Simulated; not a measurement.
# Angle-resolved view of bilayer ZrBrN, part 2 of 2

How far below the vacuum do the levels of bilayer ZrBrN lie, and where along the normal do they sit?

DFT, PBEsol, plane-wave PAW, default files, scalar-relativistic.

So far, ionisation potential, upper face (eV): step 3 (relaxation) 6.16.

### Step 4. Bands by layer (continued)

The intensity has structure finer than the step of the table below, so its rows give means over 1 eV, whole bins alone (the curve runs from -28.5 to 1.47 eV). Peaks (eV: height): Br K-beta valence -2.1: 100.0; Br K-beta valence, E along x -2.0: 101; Br K-beta valence, E along y -2.0: 101; Br K-beta valence, E along z -2.4: 98.8; Br L3-N1 -14.2: 99.8.

Shapes are the site's partial DOS without matrix elements, which overweights lines from ligand s bands. The intensity by emission energy less the core level's binding energy, zero at the valence-band maximum; means over each step; 7 of 10 lines; values in % of the unpolarised maximum:

| emission energy less the core level's binding energy (eV) | Br K-beta valence | Br K-beta valence, E along x | Br K-beta valence, E along y | Br K-beta valence, E along z | Br L3-N1 | Zr L-beta2 | N K |
| --- | --- | --- | --- | --- | --- | --- | --- |
| -28 | 0.591 | 0.562 | 0.562 | 0.648 | 0.396 | 0.778 | 0.469 |
| -27 | 0.746 | 0.701 | 0.701 | 0.838 | 0.542 | 1.29 | 2.32 |
| -26 | 0.803 | 0.758 | 0.758 | 0.892 | 0.623 | 1.37 | 3.49 |
| -25 | 0.730 | 0.702 | 0.702 | 0.784 | 0.617 | 0.939 | 0.713 |
| -24 | 0.683 | 0.667 | 0.667 | 0.714 | 0.695 | 0.742 | 0.241 |
| -23 | 0.690 | 0.680 | 0.680 | 0.710 | 0.842 | 0.717 | 0.130 |
| -22 | 0.731 | 0.724 | 0.724 | 0.745 | 1.06 | 0.769 | 0.0896 |
| -21 | 0.796 | 0.790 | 0.790 | 0.807 | 1.39 | 0.876 | 0.0716 |
| -20 | 0.881 | 0.875 | 0.875 | 0.892 | 1.91 | 1.04 | 0.0637 |
| -19 | 0.989 | 0.983 | 0.983 | 1.00 | 2.80 | 1.30 | 0.0613 |
| -18 | 1.13 | 1.12 | 1.12 | 1.14 | 4.47 | 1.72 | 0.0631 |
| -17 | 1.31 | 1.30 | 1.30 | 1.33 | 8.25 | 2.47 | 0.0693 |
| -16 | 1.55 | 1.54 | 1.54 | 1.58 | 19.5 | 4.10 | 0.0861 |
| -15 | 1.89 | 1.87 | 1.87 | 1.94 | 60.3 | 8.13 | 0.204 |
| -14 | 2.25 | 2.21 | 2.21 | 2.33 | 85.6 | 14.2 | 0.319 |
| -13 | 2.60 | 2.55 | 2.55 | 2.70 | 34.2 | 22.0 | 0.387 |
| -12 | 3.07 | 3.02 | 3.02 | 3.16 | 13.0 | 19.9 | 0.253 |
| -11 | 3.75 | 3.71 | 3.71 | 3.84 | 6.15 | 9.66 | 0.177 |
| -10 | 4.81 | 4.75 | 4.75 | 4.93 | 3.58 | 6.18 | 0.218 |
| -9 | 6.47 | 6.38 | 6.38 | 6.65 | 2.37 | 5.76 | 0.299 |
| -8 | 9.23 | 9.07 | 9.07 | 9.54 | 1.73 | 7.05 | 0.450 |
| -7 | 14.3 | 14.0 | 14.0 | 14.9 | 1.39 | 10.8 | 0.791 |
| -6 | 24.6 | 24.0 | 24.0 | 25.9 | 1.35 | 21.4 | 2.15 |
| -5 | 45.3 | 43.7 | 43.7 | 48.5 | 2.09 | 50.7 | 22.4 |
| -4 | 73.7 | 71.6 | 71.6 | 78.0 | 3.09 | 90.5 | 73.3 |
| -3 | 93.5 | 92.7 | 92.7 | 95.3 | 2.94 | 89.6 | 59.1 |
| -2 | 98.3 | 100.0 | 100.0 | 95.0 | 1.88 | 67.9 | 56.0 |
| -1 | 78.1 | 82.2 | 82.2 | 69.9 | 1.05 | 46.0 | 70.4 |
| 0 | 44.8 | 47.3 | 47.3 | 39.9 | 0.617 | 22.0 | 16.8 |

Sums over each group's atoms; left-over states aren't shared out by site. Site centres, by row:

| group | element | shell | occupied states | centre of occupied part (eV) | centre up to the window's top (eV) |
| --- | --- | --- | --- | --- | --- |
| layer 1 | Br | 4s | 1.863 | -13.83 | -13.43 |
| layer 1 | Br | 4p | 5.306 | -2.556 | -2.173 |
| layer 2 | Zr | 5s | 0.5156 | -9.654 | -7.869 |
| layer 2 | Zr | 4p | 5.773 | -26.35 | -26.35 |
| layer 2 | Zr | 4d | 2.614 | -4.842 | 0.1111 |
| layer 2 | N | 2s | 1.506 | -12.87 | -12.17 |
| layer 2 | N | 2p | 4.126 | -3.228 | -2.636 |
| layer 3 | N | 2s | 1.506 | -12.87 | -12.18 |
| layer 3 | N | 2p | 4.127 | -3.227 | -2.636 |
| layer 3 | Zr | 5s | 0.5168 | -9.687 | -7.788 |
| layer 3 | Zr | 4p | 5.772 | -26.35 | -26.35 |
| layer 3 | Zr | 4d | 2.619 | -4.857 | 0.09294 |
| middle | Br | 4s | 3.724 | -13.88 | -13.47 |
| middle | Br | 4p | 10.6 | -2.663 | -2.295 |
| other layers | Zr | 5s | 1.032 | -9.671 | -7.828 |
| other layers | Zr | 4p | 11.54 | -26.35 | -26.35 |
| other layers | Zr | 4d | 5.232 | -4.849 | 0.102 |
| other layers | N | 2s | 3.013 | -12.87 | -12.17 |
| other layers | N | 2p | 8.254 | -3.228 | -2.636 |
| other layers | Br | 4s | 1.863 | -13.83 | -13.43 |
| other layers | Br | 4p | 5.306 | -2.556 | -2.173 |

Window up to 4.7 eV. Shell moments, by row:

| element | shell | occupied states an atom | centre of occupied part (eV) | rms width of occupied part (eV) | centre up to the window's top (eV) | rms width up to the window's top (eV) |
| --- | --- | --- | --- | --- | --- | --- |
| Br | 4s | 1.862 | -13.85 | 2.199 | -13.45 | 3.437 |
| Br | 4p | 5.303 | -2.609 | 1.843 | -2.234 | 2.35 |
| Zr | 5s | 0.5162 | -9.671 | 6.037 | -7.828 | 7.284 |
| Zr | 4p | 5.772 | -26.35 | 0.2095 | -26.35 | 0.2095 |
| Zr | 5p* | 0.2891 | -5.979 | 4.876 | -1.461 | 6.1 |
| Zr | 4d | 2.616 | -4.849 | 4.231 | 0.102 | 4.99 |
| N | 2s | 1.506 | -12.87 | 3.309 | -12.17 | 4.664 |
| N | 2p | 4.127 | -3.228 | 4.021 | -2.636 | 4.295 |

Shapes are the site's partial DOS without matrix elements, which overweights lines from ligand s bands. Emission peaks, by row:

| line | energy (eV) | height (%) |
| --- | --- | --- |
| Br K-beta valence | -2.16 | 100 |
| Br K-beta valence, E along x | -2.06 | 101.2 |
| Br K-beta valence, E along y | -2.06 | 101.2 |
| Br K-beta valence, E along z | -2.41 | 98.81 |
| Br L3-N1 | -14.26 | 100 |
| Zr L-beta2 | -12.56 | 25.27 |
| Zr L-beta2 | -3.56 | 100 |
| N K | -3.71 | 100 |
| N K | -1.96 | 58.19 |
| N K | -1.31 | 81.24 |
| N K | -0.7598 | 71.5 |
| N K, E along x | -26.36 | 5.272 |
| N K, E along x | -3.61 | 99.11 |
| N K, E along x | -2.11 | 66.43 |
| N K, E along x | -1.31 | 81.59 |
| N K, E along x | -0.7598 | 60.57 |
| N K, E along y | -26.36 | 5.272 |
| N K, E along y | -3.61 | 99.11 |
| N K, E along y | -2.11 | 66.43 |
| N K, E along y | -1.31 | 81.59 |
| N K, E along y | -0.7598 | 60.57 |
| N K, E along z | -3.71 | 103.8 |
| N K, E along z | -3.06 | 64.17 |
| N K, E along z | -1.26 | 80.64 |
| N K, E along z | -0.7098 | 93.79 |

The spectra weight each projected shell by its atomic cross section (Dirac–Hartree–Slater) and angular factor, for unpolarised light with the analyser at 45° from the beam. Broadening, on top of any smearing of the DOS itself: a Gaussian of 0.45 eV and a Lorentzian of 0.1 eV plus 0.03 times the binding energy (full widths), Fermi edge at 77 K. Each atom is damped by exp[−depth/(λ cos θ)], θ = 75° from the normal, λ from the universal curve. Curves are cut 10 eV under the photon energy, above any shell that the free atom's threshold puts out of reach, or at the lower edge of the window: 11.2 eV at 21.2 eV, 28.6 eV at 150 eV, 28.6 eV at 1486.7 eV, 28.6 eV at 5414.7 eV and 28.6 eV at 8047.8 eV. A star in tables and legends marks shells that hold the states left over by the projection (0.4 % of the filled ones), a stand-in for orbitals that the files don't project on. Dipole terms alone, which is rough above 3 keV; no background, satellites or final-state effects.

Share of each shell in the spectrum's area (%), by photon energy:

| shell | 21.2 eV | 150 eV | 1486.7 eV | 5414.7 eV | 8047.8 eV |
| --- | --- | --- | --- | --- | --- |
| Br 4s | 0.0 | 14.5 | 10.8 | 17.0 | 20.4 |
| Br 4p | 50.1 | 27.3 | 22.8 | 18.5 | 17.0 |
| Zr 4p | 0.0 | 24.3 | 55.2 | 59.5 | 58.4 |
| Zr 4d | 26.4 | 10.0 | 6.7 | 2.0 | 1.3 |
| N 2s | 0.0 | 9.9 | 3.4 | 1.9 | 1.6 |
| N 2p | 23.5 | 13.6 | 0.6 | 0.1 | 0.1 |

Cross sections used, in Mb an electron:

| shell | 21.2 eV | 150 eV | 1486.7 eV | 5414.7 eV | 8047.8 eV |
| --- | --- | --- | --- | --- | --- |
| Br 4s | - | 0.046 | 0.0013 | 9.5e-5 | 3.9e-5 |
| Br 4p | 3.2 | 0.026 | 8.7e-4 | 3.2e-5 | 9.9e-6 |
| Zr 4p | - | 0.056 | 0.0024 | 1.1e-4 | 3.5e-5 |
| Zr 4d | 5.5 | 0.047 | 5.6e-4 | 6.9e-6 | 1.5e-6 |
| N 2s | - | 0.12 | 5.8e-4 | 1.4e-5 | 4.1e-6 |
| N 2p | 3.1 | 0.053 | 2.8e-5 | 1.8e-7 | 3.6e-8 |

Regions along c: top from 20.5 to 27.7 Å, middle from 12.6 to 19.1 Å.

States with weight above 0.08 nearest the zero at K of the zone, within the window kept, -5.2 to 5.0 eV (levels that the program groups as degenerate share a row):

| E (eV) | weight, total | weight, top | weight, middle |
| --- | --- | --- | --- |
| -2.85 | 2.00 | 0.97 | 0.04 |
| -2.43 | 1.00 | 0.05 | 0.20 |
| -2.35 | 2.00 | 0.91 | 0.12 |
| -2.30 | 1.00 | 0.03 | 0.31 |
| -1.57 | 1.00 | 0.40 | 0.08 |
| -1.54 | 1.00 | 0.40 | 0.10 |
| -1.52 | 2.00 | 0.20 | 0.87 |
| -0.42 | 2.00 | 0.50 | 0.12 |
| 1.49 | 2.00 | 0.50 | 0.27 |
| 2.73 | 2.00 | 0.50 | 0.37 |

States with weight above 0.08 nearest the zero at Γ of the zone, within the window kept, -5.2 to 5.0 eV (levels that the program groups as degenerate share a row):

| E (eV) | weight, total | weight, top | weight, middle |
| --- | --- | --- | --- |
| -2.50 | 1.00 | 0.29 | 0.21 |
| -1.90 | 1.00 | 0.21 | 0.48 |
| -0.96 | 2.00 | 0.13 | 1.57 |
| -0.84 | 2.00 | 0.51 | 0.88 |
| -0.74 | 2.00 | 0.87 | 0.23 |
| -0.69 | 2.00 | 0.49 | 0.92 |
| -0.28 | 1.00 | 0.27 | 0.17 |
| 0.00 | 1.00 | 0.22 | 0.27 |
| 2.51 | 2.00 | 0.49 | 0.49 |
| 2.52 | 2.00 | 0.50 | 0.48 |

States with weight above 0.08 nearest the zero at M of the zone, within the window kept, -5.2 to 5.0 eV (levels that the program groups as degenerate share a row):

| E (eV) | weight, total | weight, top | weight, middle |
| --- | --- | --- | --- |
| -2.08 | 1.00 | 0.04 | 0.87 |
| -1.87 | 1.00 | 0.36 | 0.26 |
| -1.81 | 1.00 | 0.47 | 0.05 |
| -1.73 | 1.00 | 0.14 | 0.65 |
| -1.36 | 1.00 | 0.30 | 0.14 |
| -1.21 | 1.00 | 0.16 | 0.31 |
| -1.08 | 1.00 | 0.25 | 0.06 |
| -1.07 | 1.00 | 0.25 | 0.07 |
| -1.02 | 1.00 | 0.31 | 0.13 |
| -0.88 | 1.00 | 0.23 | 0.21 |

The largest force component on a free atom is 0.085 eV/Å. The relaxation held a dispersion term that this run leaves out, so the two needn't agree; the term doesn't enter the levels.

### Step 5. Before relaxation

The unrelaxed cell shows how much of the result comes from relaxation.

input.yaml reads:

```yaml
crystal:
  lattice:
    - [3.654122004, 0.0, 0.0]
    - [-1.827061002, 3.164562484, 0.0]
    - [0.0, 0.0, 31.7059839513]
  atoms:
    - { symbol: Br, position: [0.666666667, 0.333333333, 0.763451593] }
    - { symbol: Zr, position: [0.0, 0.0, 0.7010286] }
    - { symbol: "N", position: [0.333333333, 0.666666667, 0.687341667] }
    - { symbol: "N", position: [0.0, 0.0, 0.632812579] }
    - { symbol: Zr, position: [0.333333333, 0.666666667, 0.619125646] }
    - { symbol: Br, position: [0.666666667, 0.333333333, 0.556702653] }
    - { symbol: Br, position: [0.0, 0.0, 0.443297347] }
    - { symbol: Zr, position: [0.333333333, 0.666666667, 0.380874354] }
    - { symbol: "N", position: [0.666666667, 0.333333333, 0.367187421] }
    - { symbol: "N", position: [0.333333333, 0.666666667, 0.312658333] }
    - { symbol: Zr, position: [0.666666667, 0.333333333, 0.2989714] }
    - { symbol: Br, position: [0.0, 0.0, 0.236548407] }
kpoints:
  mp_grid: { grid: [12, 12, 1] }
scf:
  occupations: { method: fermi_dirac, width: 0.02 }
  n_extra_bands: 13
hamiltonian:
  xc: pbesol
  pseudopotentials: { kind: paw }
output:
  forces: true
  write_potential: true
  volumetric_format: []
  efg: { contact_densities: true }
  dos:
    projected: true
    de: 0.05
    e_range: [-30, 12]
    method: { smearing: { sigma: 0.12, scheme: gaussian } }
  eigenstates:
    kpoints:
      - [0.33333333, 0.33333333, 0.0]
      - [0.3125, 0.3125, 0.0]
      - [0.29166667, 0.29166667, 0.0]
      - [0.27083333, 0.27083333, 0.0]
      - [0.25, 0.25, 0.0]
      - [0.22916667, 0.22916667, 0.0]
      # [... 30 more points ...]
      - [0.375, 0.25, 0.0]
      - [0.35416667, 0.29166667, 0.0]
    e_range: [-8.0, 6.0]
    unfold:
      supercell_matrix: [[1, 0, 0], [0, 1, 0], [0, 0, 1]]
      layers:
        axis: 3
        edges: [0.110389, 0.339923, 0.396625, 0.603375, 0.660076, 0.88961]
```

Launch:

```bash
> dft run input.yaml --threads 4 --pin off --max-ram 12288MiB --backend cpu --events-out ev --progress --plain --runs-dir out
```

Elapsed: 14 s, on 4 threads of Intel Xeon Platinum 8488C (Sapphire Rapids), shared host; peak memory 1.2 GiB.

Numbers from this step:

- free energy: -28995.2255 eV
- Fermi energy: 3.413 eV
- gap on the k-mesh: 1.567 eV
- share of occupied states in no projected shell: 0.0041 of the occupied states in the window
- ionisation potential, upper face: 6.250 eV
- upper vacuum level less the lowest empty level (Kohn–Sham affinity): 4.683 eV
- ionisation potential, lower face: 6.250 eV

A(k,E), total over k along the path and E. Zero: valence-band maximum.

Ten even steps from '_' (0.1 eV⁻¹) to '@' (11.2 eV⁻¹), each cell a mean:
```
++**++++----::..--==..________::==::::--======++++++++++**++
====++++==----....::++==----====::::------==========++++====
______..--==++++++==--++**++==--==------++==----++--..______
__..::::::::::----====--------======++==--==++==::..::::..__
::..__..::....::::--==++++++==--::..____________..::____..::
__..::::____________________________________________::::..__
::..____________________________________________________..::
____________________________________________________________
____________________________________________________________
::....______..::::::----------::::::..________________....::
....::----::::..--==**@@@@@@%%++------------========--::....
==----==++++++++======..__..--++====++++++****++======----==
--==**********++**==::........--++++++**##**++++++++======--
**==--------==++::....::::::....::==++::::----------++++++**
##%%##++------==++++--::..::--==++====--====++********##%%##
++++++######**======**##%%##**++==++**##%%**++++++****++++++
**++==========++++**####%%%%##**++====------------------==**
..::::::::::::::::::..______....::::::::::..______..::::::..
________________________________________..::::::::::..______
____________________________________________________________
____________________________________________________________
____________________________________________________________
```
Columns: k along the path (Å⁻¹) from 0 to 2.71; rows upwards: E (eV) from -6.91 to 4.89.

Peaks of A(k,E) at the labelled points: for each region the eleven nearest the zero at most, each over 6 % of that point's highest, and the highest may be left out; weight and spread sum the levels within three half widths or 0.3 eV, so near peaks share levels. Peaks of the spectral function, the first 40 of 96 rows:

| point | weight on | E (eV) | A (1/eV) | weight near the peak | rms spread of levels (eV) |
| --- | --- | --- | --- | --- | --- |
| K | total | -4.15 | 13.22 | 4 | 0.005 |
| K | total | -3.69 | 7.663 | 2 | 0 |
| K | total | -3.19 | 12.69 | 4 | 0.034 |
| K | total | -2.73 | 13.88 | 4 | 0.012 |
| K | total | -2.25 | 13.39 | 4 | 0.016 |
| K | total | -1.49 | 13.06 | 4 | 0.004 |
| K | total | -0.41 | 6.562 | 2 | 0 |
| K | total | 1.57 | 6.505 | 2 | 0 |
| K | total | 2.69 | 6.504 | 2 | 0 |
| K | total | 4.31 | 12.88 | 4 | 0.016 |
| K | total | 4.85 | 9.746 | 4 | 0.062 |
| K | top | -4.15 | 3.278 | 0.994 | 0.005 |
| K | top | -3.69 | 1.915 | 0.5 | 0 |
| K | top | -3.19 | 3.271 | 0.988 | 0.025 |
| K | top | -2.73 | 3.554 | 1.025 | 0.012 |
| K | top | -2.25 | 3.401 | 0.996 | 0.007 |
| K | top | -1.51 | 3.251 | 0.997 | 0.004 |
| K | top | -0.41 | 1.64 | 0.5 | 0 |
| K | top | 1.57 | 1.621 | 0.498 | 0 |
| K | top | 2.69 | 1.631 | 0.502 | 0 |
| K | top | 4.31 | 3.197 | 0.991 | 0.015 |
| K | top | 4.83 | 2.563 | 1.01 | 0.061 |
| K | middle | -4.15 | 3.714 | 1.137 | 0.003 |
| K | middle | -3.19 | 5.287 | 1.802 | 0.04 |
| K | middle | -2.73 | 5.403 | 1.612 | 0.012 |
| K | middle | -2.25 | 2.061 | 0.565 | 0.019 |
| K | middle | -1.49 | 2.656 | 0.81 | 0.002 |
| K | middle | 1.57 | 0.484 | 0.145 | 0 |
| K | middle | 2.69 | 0.625 | 0.189 | 0 |
| K | middle | 4.29 | 2.806 | 0.868 | 0.01 |
| K | middle | 4.91 | 2.031 | 0.805 | 0.061 |
| Γ | total | -3.95 | 18.13 | 6 | 0.038 |
| Γ | total | -3.39 | 15.86 | 6 | 0.084 |
| Γ | total | -2.39 | 3.872 | 1 | 0 |
| Γ | total | -2.07 | 3.781 | 1 | 0 |
| Γ | total | -0.63 | 19.04 | 8 | 0.061 |
| Γ | total | -0.15 | 5.269 | 2 | 0.077 |
| Γ | total | -0.03 | 4.922 | 2 | 0.077 |
| Γ | total | 2.57 | 13.01 | 4 | 0 |
| Γ | total | 3.21 | 7.418 | 2 | 0.007 |

Maxima picked by a test of local sharpness, so broad peaks and shoulders can be missing; peaks within 0.45 eV of a curve's cut are left out. Valence peaks, by row:

| photon energy (eV) | binding energy (eV) | height (% of the maximum within 13 eV) | main shell | its share (%) |
| --- | --- | --- | --- | --- |
| 21.2 | 3.612 | 100 | Zr 4d | 36.94 |
| 21.2 | 1.812 | 86.75 | Br 4p | 56.38 |
| 60 | 26.31 | 80.02 | Zr 4p | 93.39 |
| 60 | 14.06 | 21.86 | Br 4s | 82.38 |
| 60 | 12.46 | 55.99 | N 2s | 92.19 |
| 60 | 3.612 | 100 | N 2p | 81.55 |
| 60 | 1.812 | 70.94 | N 2p | 72.84 |
| 60 | 1.312 | 76.56 | N 2p | 81.39 |
| 60 | 0.7123 | 70.74 | N 2p | 88.33 |
| 1487 | 26.31 | 403 | Zr 4p | 99.53 |
| 1487 | 14.06 | 100.5 | Br 4s | 93.91 |
| 1487 | 12.46 | 49.96 | N 2s | 68.8 |
| 1487 | 3.562 | 86.81 | Br 4p | 65.83 |
| 1487 | 2.962 | 78.86 | Br 4p | 71.53 |
| 1487 | 1.762 | 100 | Br 4p | 85.38 |
| 2150 | 26.31 | 442.5 | Zr 4p | 99.6 |
| 2150 | 14.06 | 120.4 | Br 4s | 95.31 |
| 2150 | 12.46 | 45.26 | N 2s | 66.79 |
| 2150 | 3.562 | 83.04 | Br 4p | 71.35 |
| 2150 | 2.962 | 76.83 | Br 4p | 76.12 |
| 2150 | 1.762 | 100 | Br 4p | 88.44 |
| 8048 | 26.31 | 568.7 | Zr 4p | 99.65 |
| 8048 | 14.06 | 291.3 | Br 4s | 97.8 |
| 8048 | 12.61 | 47.65 | N 2s | 43.95 |
| 8048 | 3.562 | 77.88 | Br 4p | 80.52 |
| 8048 | 2.912 | 75.61 | Br 4p | 82.69 |
| 8048 | 1.762 | 100 | Br 4p | 93.47 |

The planar mean, electrostatic potential oscillates, so the rows of the table below give means over windows of 2.5 Å about each position, cut where the curve ends. Its maxima inside the range that stand out by 2 % of the span (Å: eV): 8.4: -0.455, 10.7: 1.18, 13.2: -0.523, 15.9: 6.01, 18.5: -0.523, 21.0: 1.18, 23.3: -0.455. Its minima: 7.5: -8.98, 9.7: -16.7, 11.9: -16.7, 14.1: -8.93, 17.6: -8.93, 19.8: -16.7, 22.0: -16.7, 24.2: -8.98.

From the valence-band maximum. The planar mean, electrostatic potential by z; means over each step:

z (Å), planar mean, electrostatic potential (eV) and a bar from the least value:
```
     1.25        6.3 ##############################
     3.75        6.2 ##############################
     6.25        2.4 ######################
     8.75       -8.2 
    11.25       -7.9 #
    13.75       -4.0 #########
    16.25        3.0 #######################
    18.75       -7.8 #
    21.25       -8.1 
    23.75       -4.8 #######
    26.25        5.8 #############################
    28.75        6.2 ##############################
    31.25        6.3 ##############################
```

Spectra as before, but with a recipe of its own (widths, and in some runs the light), which changes peak heights and what is resolved: Gaussian 0.15 eV, Lorentzian 0.1 eV plus 0.03 times the binding energy, unpolarised light, analyser at 54.7°, emission 0° from the normal, Fermi edge at 300 K; some photon energies differ too.

Levels are drawn here with a half width of 0.1 eV, so heights of A(k,E) don't compare between steps with other widths.

Side by side:

| quantity | this run | base run | difference |
| --- | --- | --- | --- |
| ionisation potential, upper face (eV) | 6.2501 | 6.1584 | 0.0917 |
| upper vacuum level less the lowest empty level (Kohn–Sham affinity) (eV) | 4.6831 | 4.6645 | 0.0186 |
| gap on the k-mesh (eV) | 1.5670 | 1.4939 | 0.0731 |

One result that differs is the gap on the k-mesh, 1.57 eV against 1.49 eV.

### Step 6. Results

| Item | Value |
| --- | --- |
| ionisation potential | 6.16 eV |
| electron affinity (Kohn–Sham) | 4.66 eV |
| Zr 4d centre of the filled part above −10 eV, from the plotted curve, layer 3 | -3.09 eV |

**Reading.** The valence top of bilayer ZrBrN lies 6.16 eV below the vacuum and the lowest empty level 4.66 eV. The gap on the path is indirect, from Γ to K. At 21.2 eV the valence spectrum has its highest listed peaks within 10.8 eV at 1.9 eV (Br 4p) and 3.7 eV (mixed, Br 4p leading). At 1486.7 eV the valence spectrum has its highest listed peaks within 13 eV at 1.9 eV (Br 4p), 3.7 eV (Br 4p) and 12.6 eV (N 2s), and the deeper Zr 4p line at 26.3 eV is higher still (without the spin–orbit splitting that a measurement shows). The shell named is the one with most of the intensity, cross sections included, not always the one with most states there. In the main run, from 1486.7 eV towards hard X-rays the Br 4s share grows by 10 points, as its cross section falls more slowly with photon energy than those of the shells it gains on. With the starting positions, the ionisation potential moves from 6.16 to 6.25 eV. The structure comes from a computed Materials Project entry, not from a measurement. The in-plane lattice is the parent's, not this functional's own, and band edges are sensitive to such strain. The affinity uses the Kohn–Sham gap, which is too small, so the true affinity is lower and the true ionisation potential usually higher.

[Logs are printed without paths, hosts, clocks, repeated set-up lines and the standing remarks that a program may print on its own settings, such as how far it seeks lower states.]

[Hosts, paths, dates, database ids (printed as entryN), source tags and the programs' standing remarks are cut or masked in the printed files.]

[Maps of the electrostatic potential energy from the program leave out the sawtooth potential of an applied field or a dipole correction, so their vacuum need not be flat; work functions include it.]
